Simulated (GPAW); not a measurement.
## How MoP absorbs and reflects light

Aim: the dielectric function of MoP, and the optical constants that follow from it.

Calculated with GPAW 26.7.0; DFT, PBE, plane-wave PAW (GPAW data sets), scalar-relativistic, RPA, optical limit.

## Step 1: The starting structure

The structure is hexagonal, space group P-6m2 (No. 187). The conventional cell has a = 3.223 Å, b = 3.223 Å, c = 3.191 Å, α = 90.00°, β = 90.00°, γ = 120.00°. Nearest to Mo lie 6 P at 2.45 Å. P has 6 Mo at 2.45 Å nearest. Farther neighbours are not listed.

Coordinates:

```cif
data_structure
_symmetry_space_group_name_H-M 'P 1'
_symmetry_Int_Tables_number 1
_cell_length_a 3.2230
_cell_length_b 3.2230
_cell_length_c 3.1910
_cell_angle_alpha 90.000
_cell_angle_beta 90.000
_cell_angle_gamma 120.000
_cell_volume 28.71
loop_
_atom_site_label
_atom_site_type_symbol
_atom_site_fract_x
_atom_site_fract_y
_atom_site_fract_z
_atom_site_occupancy
Mo1 Mo 0.00000 0.00000 0.00000 1
P2 P 0.33333 0.66667 0.50000 1
```

## Step 2: Ground state

First the ground state: is it a metal or has it a gap?

This step: DFT, PBE, plane-wave PAW (GPAW data sets), scalar-relativistic, ground state (GPAW 26.7.0).

gs.py reads:

```python
from ase import Atoms
from ase.dft.bandgap import bandgap
from gpaw import GPAW, PW, FermiDirac

atoms = Atoms(['Mo', 'P'],
              cell=[[3.223000000000, 0.000000000000, 0.000000000000],
                    [-1.611500000000, 2.791199876400, 0.000000000000],
                    [0.000000000000, 0.000000000000, 3.191000000000]],
              scaled_positions=[[0.000000000000, 0.000000000000, 0.000000000000],
                                [0.333333333300, 0.666666666700, 0.500000000000]],
              pbc=[True, True, True])
atoms.calc = GPAW(mode=PW(500), xc='PBE', kpts={'size': (9, 9, 7), 'gamma': True},
                  occupations=FermiDirac(0.05), maxiter=150, txt='gs.txt')
print('energy (eV)', atoms.get_potential_energy())
print('Fermi level (eV)', atoms.calc.get_fermi_level())
print('valence electrons', atoms.calc.get_number_of_electrons())
print('gap (eV)', bandgap(atoms.calc, output=None)[0])
print('direct gap (eV)', bandgap(atoms.calc, direct=True, output=None)[0])
atoms.calc.write('gs.gpw')
```

Started as:

```console
OMP_NUM_THREADS=1 python gs.py
```

Numbers of over 12 decimals in the logs are rounded to 6 here.

The program printed:

```text
__  _  _
 | _ |_)|_||  |
 |__||  | ||/\| - 26.7.0

Versions:
  Python: 3.12.14
  ASE:    3.29.0
  Numpy:  2.5.5
  Scipy:  1.18.1
  Libxc:  7.0.0

Input parameters:
  mode=PW(ecut=500.0),
  kpts=MonkhorstPack(size=(9, 9, 7), gamma=True),
  maxiter=150,
  occupations=Occupations(name='fermi-dirac', width=0.05, fixmagmom=False),
  xc=XC(name='PBE')

Diagonalizing LCAO Hamiltonian
Converting LCAO to pw mode

         P

       Mo

Atoms  # Å, Bohr magnetons
|   | symbol |         x |        y |        z |    initial magnetic moments |
| 0 |     Mo |  0.000000 | 0.000000 | 0.000000 | ( 0.0000,  0.0000,  0.0000) |
| 1 |      P | -0.000000 | 1.860800 | 1.595500 | ( 0.0000,  0.0000,  0.0000) |

Unit cell  # Å
| periodic |         x |        y |        z |  lengths |     angles |
|      yes |  3.223000 | 0.000000 | 0.000000 | 3.223000 |  90.000000 |
|      yes | -1.611500 | 2.791200 | 0.000000 | 3.223000 |  90.000000 |
|      yes |  0.000000 | 0.000000 | 3.191000 | 3.191000 | 120.000000 |

Number of symmetries: 12
Symmetry operations  # r_c * U_cc + t_c -> r_c
|    | kind |            matrix            |
|  0 |  σ   |  1, 1, 0,  0,-1, 0,  0, 0, 1 |
|  1 |  C2  |  1, 1, 0,  0,-1, 0,  0, 0,-1 |
|  2 |  E   |  1, 0, 0,  0, 1, 0,  0, 0, 1 |
|  3 |  σ   |  1, 0, 0,  0, 1, 0,  0, 0,-1 |
|  4 |  C3  |  0, 1, 0, -1,-1, 0,  0, 0, 1 |
|  5 |  S3  |  0, 1, 0, -1,-1, 0,  0, 0,-1 |
|  6 |  σ   |  0,-1, 0, -1, 0, 0,  0, 0, 1 |
|  7 |  C2  |  0,-1, 0, -1, 0, 0,  0, 0,-1 |
|  8 |  σ   | -1, 0, 0,  1, 1, 0,  0, 0, 1 |
|  9 |  C2  | -1, 0, 0,  1, 1, 0,  0, 0,-1 |
| 10 |  C3  | -1,-1, 0,  1, 0, 0,  0, 0, 1 |
| 11 |  S3  | -1,-1, 0,  1, 0, 0,  0, 0,-1 |

BZ-sampling:
  Number of BZ points: 567
  Number of IBZ points: 48

  Monkhorst-Pack size: [9, 9, 7]
  Monkhorst-Pack shift: [0, 0, 0]

K-points  # in reciprocal-cell coordinates
|     |                                coordinates |     weight |
|   0 | (  0.00000000,   0.00000000,   0.00000000) | 0.00176367 |
|   1 | (  0.00000000,   0.00000000,   0.14285714) | 0.00352734 |
|   2 | (  0.00000000,   0.00000000,   0.28571429) | 0.00352734 |
|   3 | (  0.00000000,   0.00000000,   0.42857143) | 0.00352734 |
|   4 | (  0.11111111,   0.00000000,   0.00000000) | 0.01058201 |
|   5 | (  0.11111111,   0.00000000,   0.14285714) | 0.02116402 |
|   6 | (  0.11111111,   0.00000000,   0.28571429) | 0.02116402 |
|   7 | (  0.11111111,   0.00000000,   0.42857143) | 0.02116402 |
|   8 | (  0.22222222,  -0.11111111,   0.00000000) | 0.01058201 |
|   9 | (  0.22222222,  -0.11111111,   0.14285714) | 0.02116402 |
| ... |                                            |            |
|  47 | (  0.44444444,   0.44444444,   0.42857143) | 0.02116402 |

Plane wave coefficients: 741
Cutoff: 500.0 eV

Spin-components: 1 (collinear spins)
Bands:           16
Projectors:      11
Spin-degeneracy: 2
Datatype:        complex128

Parallelization:
  kpt:    1
  domain: 1
  band:   1

Density:
  Valence electrons: 19.0
  Components: 1
  Grid points: [18 18 18]
  Charge: 0.0  # |e|

Potential:
  Grid points: [18 18 18]

species:
  Mo:
    name:    Molybdenum
    id:
    Z:       42.0
    valence: 14
    core:    28
    charge:  0.0  # [|e|]
    compensation charges:
      type: gauss
      rc: 0.38  # [Å]
      lmax: 2
    cutoffs:
      filter: 2.16  # [Å]
      core: 1.42  # [Å]
    projectors
    | kind |    occ | energy [eV] | rcut [Å] |
    |   4s |  2.000 |     -64.307 |    1.238 |
    |   5s |  1.000 |      -4.084 |    1.238 |
    |   4p |  6.000 |     -38.491 |    1.296 |
    |   5p |  0.000 |      -1.044 |    1.296 |
    |   4d |  5.000 |      -3.754 |    1.296 |
    |    d |        |      23.458 |    1.296 |

    Using partial waves for Mo as LCAO basis

  P:
    name:    Phosphorus
    id:
    Z:       15.0
    valence: 5
    core:    10
    charge:  0.0  # [|e|]
    compensation charges:
      type: gauss
      rc: 0.30  # [Å]
      lmax: 2
    cutoffs:
      filter: 1.69  # [Å]
      core: 1.81  # [Å]
    projectors
    | kind |    occ | energy [eV] | rcut [Å] |
    |   3s |  2.000 |     -13.968 |    0.953 |
    |   3p |  3.000 |      -5.506 |    0.953 |
    |    s |        |      13.244 |    0.953 |
    |    p |        |      21.705 |    0.953 |
    |    d |        |       0.000 |    0.953 |

    Using partial waves for P as LCAO basis

Reference energy: -119436.986290  # eV

eigensolver:
  PPCG
  Converge bands: occupied
  niter=2

density mixing:
  MSR1-Mixer
  Pratt-step length: 0.05
  Maximum mixing coefficient: 0.75
  Old densities: 10
  SVD Regularization: 0.005
  Good broyden scale: 1.0
  Trust region scale: 1.0
  Backstep threshold: 4.0
  History deletion threshold: 6.0
  Fourier metric: weight=20.0, sigma=0.015

occupation numbers:
  Fermi-Dirac:
    width: 0.0500  # eV

poisson solver:
  ecut: 4000.0  # eV

xc functional:
  name: PBE with 2 nearest neighbor stencil

convergence criteria:
- Maximum [total energy] change in last 3 cyles: 0.0005 eV / valence electron
- Maximum integral of absolute [dens]ity change: 0.0001 electrons / valence electron
- Maximum integral of absolute [eigenst]ate change: 4e-08 eV^2 / valence electron
maximum number of iterations: 150

SCF iterations
|iter     |      energy | eigst |  dens |
|iter:   1||  -19.103939 | +0.59 |       |
|iter:   2||  -18.779840 | -1.48 | -0.99 |
|iter:   3||  -17.964382 | -0.80 | -1.05 |
|iter:   4||  -17.954687 | -2.39 | -1.63 |
|iter:   5||  -17.956607 | -2.97 | -1.91 |
|iter:   6||  -17.956604c| -4.23 | -2.61 |
|iter:   7||  -17.956607c| -5.48 | -3.37 |
|iter:   8||  -17.956607c| -7.14 | -4.13c|
|iter:   9||  -17.956607c| -7.50c| -4.82c|

Converged in 9 steps
SCF loop duration: 11.180 s (1.242 s/step)
Energy contributions relative to reference atoms: (reference = -119436.986290)

Energy contributions:
  Kinetic:          -3.627338
  Coulomb:           0.214220
  Zero:             -0.318891
  External:          0.000000
  Xc:              -14.220086
  Entropy:          -0.009025
  Spinorbit:         0.000000
  ----------------------------
  Free energy:     -17.961119
  Extrapolated:    -17.956607

dipole moment: (-7.867305, -9.323633, -11.888931)  # |e|*Ang

Fermi level: 12.479
Eigenvalues  # (at kpt = [0.000, 0.000, 0.000])
| band index |      eig [eV] | occ [0-2] |
|          0 |       -48.796 |     2.000 |
|          1 |       -22.987 |     2.000 |
|          2 |       -22.773 |     2.000 |
|          3 |       -22.773 |     2.000 |
|          4 |        -1.463 |     2.000 |
|          5 |         8.308 |     2.000 |
|          6 |         9.172 |     2.000 |
|          7 |         9.172 |     2.000 |
|          8 |        11.734 |     2.000 |
|          9 |        12.727 |     0.014 |
|         10 |        12.727 |     0.014 |
|         11 |        16.570 |     0.000 |
|         12 |        16.570 |     0.000 |
|         13 |        18.037 |     0.000 |
|         14 |        21.381 |     0.000 |
|         15 |        21.439 |     0.000 |

No gap
No difference between direct/indirect transitions

--- standard output ---
energy (eV) -17.956607
Fermi level (eV) 12.478620
valence electrons 19.0
gap (eV) 0.0
direct gap (eV) 0.0
```

Wall time 13 s (1 thread of Arm Neoverse V1, shared host); peak memory 0.14 GiB.

This step gave:

```
energy       : -17.96 eV
Fermi energy : 12.48 eV
electrons    : 19
```

There are states at the Fermi level within the smearing, so the occupations stay smeared and the carriers get a Drude term.

## Step 3: Bands for the response

At the fixed density, many empty bands are solved on the mesh of the response, since the spectrum sums over them.

This step: DFT, PBE, plane-wave PAW (GPAW data sets), scalar-relativistic, bands at fixed density (GPAW 26.7.0).

nscf.py reads:

```python
from ase.dft.bandgap import bandgap
from gpaw import GPAW, FermiDirac

calc = GPAW('gs.gpw').fixed_density(kpts={'size': (12, 12, 11), 'gamma': True}, nbands=40, convergence={'bands': 34},
                                    occupations=FermiDirac(0.05), txt='nscf.txt')
print('gap (eV)', bandgap(calc, output=None)[0])
print('direct gap (eV)', bandgap(calc, direct=True, output=None)[0])
print('top band over the Fermi level (eV)', min(calc.get_eigenvalues(kpt=k)[33] for k in range(len(calc.get_ibz_k_points()))) - calc.get_fermi_level())
calc.write('full.gpw', mode='all')
```

Started as:

```console
OMP_NUM_THREADS=1 python nscf.py
```

The program printed:

```text
Diagonalizing LCAO Hamiltonian
Converting LCAO to pw mode
convergence criteria:
- Maximum integral of absolute [eigenst]ate change: 4e-08 eV^2 / valence electron
maximum number of iterations: 150

SCF iterations
|iter     |      energy | eigst |  dens |
|iter:   1||             | +3.45 |       |
|iter:   2||             | +1.81 |       |
|iter:   3||             | +0.77 |       |
|iter:   4||             | -0.15 |       |
|iter:   5||             | -0.97 |       |
|iter:   6||             | -1.75 |       |
|iter:   7||             | -2.49 |       |
|iter:   8||             | -3.25 |       |
|iter:   9||             | -4.06 |       |
|iter:  10||             | -4.89 |       |
|iter:  11||             | -5.72 |       |
|iter:  12||             | -6.57 |       |
|iter:  13||             | -7.28 |       |
|iter:  14||             | -7.76c|       |
SCF steps: 14
  __  _  _
 | _ |_)|_||  |
 |__||  | ||/\| - 26.7.0

Versions:
  Python: 3.12.14
  ASE:    3.29.0
  Numpy:  2.5.5
  Scipy:  1.18.1
  Libxc:  7.0.0

Input parameters:
  mode=PW(ecut=500.0),
  convergence={'bands': 34},
  gpts=array([18, 18, 18]),
  kpts=MonkhorstPack(size=(12, 12, 11), gamma=True),
  maxiter=150,
  nbands=40,
  occupations=Occupations(name='fermi-dirac', width=0.05, fixmagmom=False),
  parallel={},
  xc=XC(name='PBE')

--- standard output ---
gap (eV) 0.0
direct gap (eV) 0.0
top band over the Fermi level (eV) 36.514682
```

The job ended after 96 s (1 thread; peak memory 0.21 GiB).

(Part 1 of 2 ends here.)

[Machine, clock and banner lines and Python warnings are left out of the logs.]

[Logs are printed without paths, hosts, clocks, repeated set-up lines and the standing remarks that a program may print on its own settings, such as how far it seeks lower states.]

[Hosts, paths, dates, database ids (printed as entryN), source tags and the programs' standing remarks are cut or masked in the printed files.]
